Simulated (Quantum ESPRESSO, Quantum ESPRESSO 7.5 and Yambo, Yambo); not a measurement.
## Excitons of MoSe2 (P6_3/mmc) on ever denser meshes

Aim: follow the lowest exciton of MoSe2 (P6_3/mmc) as the mesh is refined.

Calculated with Quantum ESPRESSO 7.5 and Yambo 5.3.0; PBE and many-body steps on it, plane waves.

The database entry behind the starting cell has ideal inner coordinates that were not refined, so it need not match the best structure at ambient conditions.

### Step 1. Starting point

The structure is hexagonal, space group P6_3/mmc (No. 194). Conventional cell: a = 3.288 Å, b = 3.288 Å, c = 12.900 Å, α = 90.00°, β = 90.00°, γ = 120.00°. Nearest to Mo lie 6 Se at 2.53 Å. Se has 3 Mo at 2.53 Å nearest. Farther neighbours and most contacts between anions are not listed.

Geometry: measured (diffraction); atoms relaxed with PBE. The runs that relaxed it are not among those shown.

### Step 2. Empty states on the mesh, 3×3×1 mesh, 158 bands

This step: Quantum ESPRESSO 7.5; DFT, PBE, plane waves, norm-conserving pseudopotentials.

The sums over transitions need many empty states on a uniform mesh; this step solves for them.

Input file pw.in:

```
&control
  calculation = 'nscf'
  prefix = 'x'
  outdir = 'o'
  pseudo_dir = 'pseudo'
/
&system
  ibrav = 0
  nat = 6
  ntyp = 2
  ecutwfc = 104.0
  nbnd = 158
  force_symmorphic = .true.
/
&electrons
  conv_thr = 1e-9
  electron_maxstep = 80
  diago_full_acc = .true.
  diago_thr_init = 5e-6
/
ATOMIC_SPECIES
  Mo 95.95 Mo.upf
  Se 78.971 Se.upf
CELL_PARAMETERS angstrom
  3.2880000000 0.0000000000 0.0000000000
  -1.6440000000 2.8474915276 0.0000000000
  0.0000000000 0.0000000000 12.9000000000
ATOMIC_POSITIONS crystal
  Mo 0.3333333333 0.6666666667 0.2500000000
  Mo 0.6666666667 0.3333333333 0.7500000000
  Se 0.3333333333 0.6666666667 0.6202353616
  Se 0.6666666667 0.3333333333 0.1202353616
  Se 0.3333333333 0.6666666667 0.8797646383
  Se 0.6666666667 0.3333333333 0.3797646384
K_POINTS automatic
  3 3 1 0 0 0
```

Command:

```bash
OMP_NUM_THREADS=1 mpirun -n 8 pw.x -nk 4 -in pw.in > pw.out
```

The program printed:

```text
Program PWSCF v.7.5 starts

     This program is part of the open-source Quantum ESPRESSO suite
     for quantum simulation of materials; please cite
         "P. Giannozzi et al., J. Phys.:Condens. Matter 21 395502 (2009);
         "P. Giannozzi et al., J. Phys.:Condens. Matter 29 465901 (2017);
         "P. Giannozzi et al., J. Chem. Phys. 152 154105 (2020);
     in publications or presentations arising from this work. More details at

     Atomic positions and unit cell read from directory:
     o/x.save/

     Message from routine setup:
[...]
-134.0470-134.0470-134.0470-134.0470-133.9988-133.9988-133.9988-133.9988
[...]
20.2462  20.8327  23.2978  23.2978  23.3542  24.3330  24.3330  24.8719
     [... 8 further rows ...]
    49.5867  49.7268  50.3399  50.3399  51.2833  51.2833  51.5557  51.5557
    51.7128  51.8626  51.8627  52.9155  53.7431  53.9632

     highest occupied, lowest unoccupied level (ev):    13.5667   14.7506

     XML data file, pseudopotentials, collected wavefunctions

=------------------------------------------------------------------------------=
   JOB DONE.
=------------------------------------------------------------------------------=
```

Wall time 16 s (8 MPI ranks of Arm Neoverse V2, shared host); peak memory 1.1 GiB.

This step gave:

```
gap                                                           : 1.184 eV
k of the valence top                                          : 0, 0, 0
k of the conduction bottom                                    : 0.3333, 0.3333, 0
least direct gap                                              : 1.442 eV
k points computed                                             : 3
lowest point of the top converged band, above the valence top : 40.40 eV
```

On this mesh the gap is 1.184 eV.

The density comes from a self-consistent run that is not shown.

### Step 3. Conversion and set-up

This step: Yambo 5.3.0; conversion and set-up on PBE, plane waves, norm-conserving pseudopotentials.

The states are converted to the many-body program's format and the q mesh is built.

Command:

```bash
(cd o/x.save; p2y > p2y.log; mv SAVE ../..); yambo > setup.log
```

The program printed:

```text
 Yambo, version 5.3.0

 [02] CORE Variables Setup
 =========================

  [02.01] Unit cells
  ==================

  Cell kind             :  HCP
  Atoms in the cell     :  Mo  Se
  number of Mo atoms    :  2
  number of Se atoms    :   4

  List of atomic masses
  Mass of Mo    :  95.95000
  Mass of Se    :  78.97100

  List of atomic coordinates    : [cc]
  Mo1       : -0.31067E-09   3.5873       6.0944      order 1
  Mo2       :   3.10671   1.79366  18.28310  order 2
  Se1       : -0.31067E-09   3.5873       15.120      order 3
[...]
0.000000  0.000000  0.000000  0.000000  0.000000  0.000000  0.000000  0.000000

 [03] Transferred momenta grid and indexing
 ==========================================

 IBZ Q-points                                      :  3
 BZ  Q-points                                      :   9

 K/Q-points units:
 rlu = crystal or reduced units; cc = cartesian coordinates; iku = interal k-units

 Q [1]          [rlu]:  0.000000  0.000000  0.000000
 Q [2]          [rlu]: -0.83903E-17  0.33333       0.0000
 Q [3]          [rlu]:  0.333333  0.333333  0.000000

  [03.01] X indexes
  =================

   [03.01.01] Sigma indexes
   ========================

 [06] Game Over & Game summary
```

### Step 4. Screening and self-energy, 3×3×1 mesh, 158 bands, screening to 95.2 eV

G0W0 replaces the xc potential by the self-energy, built once from these orbitals. Only a window of levels is corrected, while the sums run over the empty bands that the input names.

This step: G0W0 on PBE, plane waves, norm-conserving pseudopotentials.

Input file gw1.in:

```
HF_and_locXC
gw0
dyson
ppa
em1d
rim_cut
RandQpts= 1000000
RandGvec= 1 RL
EXXRLvcs= 104 Ry
VXCRLvcs= 416 Ry
Chimod= "HARTREE"
% BndsRnXp
 1 | 158 |
%
NGsBlkXp= 7 Ry
% LongDrXp
 1 | 1 | 1 |
%
% GbndRnge
 1 | 158 |
%
DysSolver= "n"
ExtendOut
PPAPntXp= 27.21138 eV
% QPkrange
 1 | 1 | 61 | 64 |
 3 | 3 | 61 | 64 |
%
```

Command:

```bash
OMP_NUM_THREADS=2 mpirun -n 4 yambo -F gw1.in -J gw1 -C gw1 > gw1.log
```

The program printed:

```text
 Yambo, version 5.3.0

 [02] CORE Variables Setup
 =========================

  [... cell, symmetries and grids as in the set-up ...]

  [02.05] Energies & Occupations
  ==============================

  [X] === General ===
  [X] Electronic Temperature                        :  0.000000  0.000000 [eV K]
  [X] Bosonic    Temperature                        :  0.000000  0.000000 [eV K]
  [X] Finite Temperature mode                       : no
  [X] El. density                                   :  0.10267E+25 [cm-3]
[...]
QP @ state[ 1 ] b range                          :   61   64
   QP @ state[ 2 ] K range                          :  3  3
   QP @ state[ 2 ] b range                          :   61   64
   GF energies kind                                 : Perdew, Burke & Ernzerhof(X)+Perdew, Burke & Ernzerhof(C)
   GF WF`s kind                                     : Perdew, Burke & Ernzerhof(X)+Perdew, Burke & Ernzerhof(C)
   Xs energies kind                                 : Perdew, Burke & Ernzerhof(X)+Perdew, Burke & Ernzerhof(C)
   Xs WF`s kind                                     : Perdew, Burke & Ernzerhof(X)+Perdew, Burke & Ernzerhof(C)

 [11] Game Over & Game summary
```

Numbers from this step:

| Quantity | Value |
| --- | --- |
| G0W0 gap on the points computed | 1.734 eV |
| starting gap on the mesh | 1.184 eV |
| k of the valence top | 0, 0, 0 |
| k of the conduction bottom | 0.3333, 0.3333, 0 |
| least direct G0W0 gap on the computed points | 1.990 eV |

The gap on the mesh goes from 1.18 eV to 1.73 eV, a correction of +0.55 eV.

The gap opens by 0.550 eV; the next steps shift the empty bands rigidly by 0.548 eV.

### Step 5. Empty states on the mesh, 3×3×1 mesh, 90 bands

This step: Quantum ESPRESSO 7.5; DFT, PBE, plane waves, norm-conserving pseudopotentials.

pw.in: that of step 2 with these lines changed.

```diff
@@ -11,3 +11,3 @@
   ecutwfc = 104.0
-  nbnd = 158
+  nbnd = 90
   force_symmorphic = .true.
```

Command:

```bash
OMP_NUM_THREADS=1 mpirun -n 8 pw.x -nk 4 -in pw.in > pw.out
```

The program printed:

```text
[banner, memory and clock lines left out]
Program PWSCF v.7.5 starts

     Atomic positions and unit cell read from directory:
     o/x.save/

     Message from routine setup:
     using ibrav=0 with symmetry is DISCOURAGED, use correct ibrav instead

     Message from routine divide_et_impera:
     suboptimal parallelization: some nodes have no k-points

     bravais-lattice index     =            0
     lattice parameter (alat)  =       6.2134  a.u.
     unit-cell volume          =     815.0431 (a.u.)^3
     number of atoms/cell      =            6
[...]
-134.0470-134.0470-134.0470-134.0470-133.9988-133.9988-133.9988-133.9988
[...]
28.9478  29.0871

          k = 0.3333 0.5774 0.0000 ( 14634 PWs)   bands (ev):

  -194.5484-194.5484-194.5484-194.5484-134.0470-134.0470-134.0470-134.0470
  -134.0470-134.0470-134.0470-134.0470-133.9988-133.9988-133.9988-133.9988
[...]
20.2462  20.8327  23.2978  23.2978  23.3542  24.3330  24.3330  24.8719
    25.2838  25.4454  26.4630  26.4630  26.9632  26.9632  27.2364  28.2601
    29.1291  29.9022

     highest occupied, lowest unoccupied level (ev):    13.5667   14.7506

     XML data file, pseudopotentials, collected wavefunctions
```

The job ended after 6.1 s (8 MPI ranks; peak memory 0.83 GiB).

Numbers from this step:

* gap: 1.184 eV
* k of the valence top: 0, 0, 0
* k of the conduction bottom: 0.3333, 0.3333, 0
* least direct gap: 1.442 eV
* k points computed: 3
* lowest point of the top converged band, above the valence top: 15.45 eV

On this mesh the gap is 1.184 eV.

### Step 6. Conversion and set-up

This step: Yambo 5.3.0; conversion and set-up on PBE, plane waves, norm-conserving pseudopotentials.

Command:

```bash
(cd o/x.save; p2y > p2y.log; mv SAVE ../..); yambo > setup.log
```

The program printed:

```text
 Yambo, version 5.3.0

 [02] CORE Variables Setup
 =========================

  [02.01] Unit cells
  ==================

  Cell kind             :  HCP
  Atoms in the cell     :  Mo  Se
  number of Mo atoms    :  2
  number of Se atoms    :   4

  List of atomic masses
  Mass of Mo    :  95.95000
  Mass of Se    :  78.97100

  List of atomic coordinates    : [cc]
  Mo1       : -0.31067E-09   3.5873       6.0944      order 1
  Mo2       :   3.10671   1.79366  18.28310  order 2
  Se1       : -0.31067E-09   3.5873       15.120      order 3
[...]
0.000000  0.000000  0.000000  0.000000  0.000000  0.000000  0.000000  0.000000
   0.000000  0.000000

 [03] Transferred momenta grid and indexing
 ==========================================

 IBZ Q-points                                      :  3
 BZ  Q-points                                      :   9

 K/Q-points units:
 rlu = crystal or reduced units; cc = cartesian coordinates; iku = interal k-units

 Q [1]          [rlu]:  0.000000  0.000000  0.000000
 Q [2]          [rlu]: -0.83903E-17  0.33333       0.0000
 Q [3]          [rlu]:  0.333333  0.333333  0.000000

  [03.01] X indexes
  =================

   [03.01.01] Sigma indexes
   ========================

 [06] Game Over & Game summary
```

(Continued in part 2 of 4.)

[Paths, hosts, dates, memory and timing lines, banners, echoed tables and standing remarks are left out of the program output.]

[Logs are printed without paths, hosts, clocks, repeated set-up lines and the standing remarks that a program may print on its own settings, such as how far it seeks lower states.]

[Runs of the session that timed out or met a known fault of the program may be left out.]

[Hosts, paths, dates, database ids (printed as entryN), source tags and the programs' standing remarks are cut or masked in the printed files.]
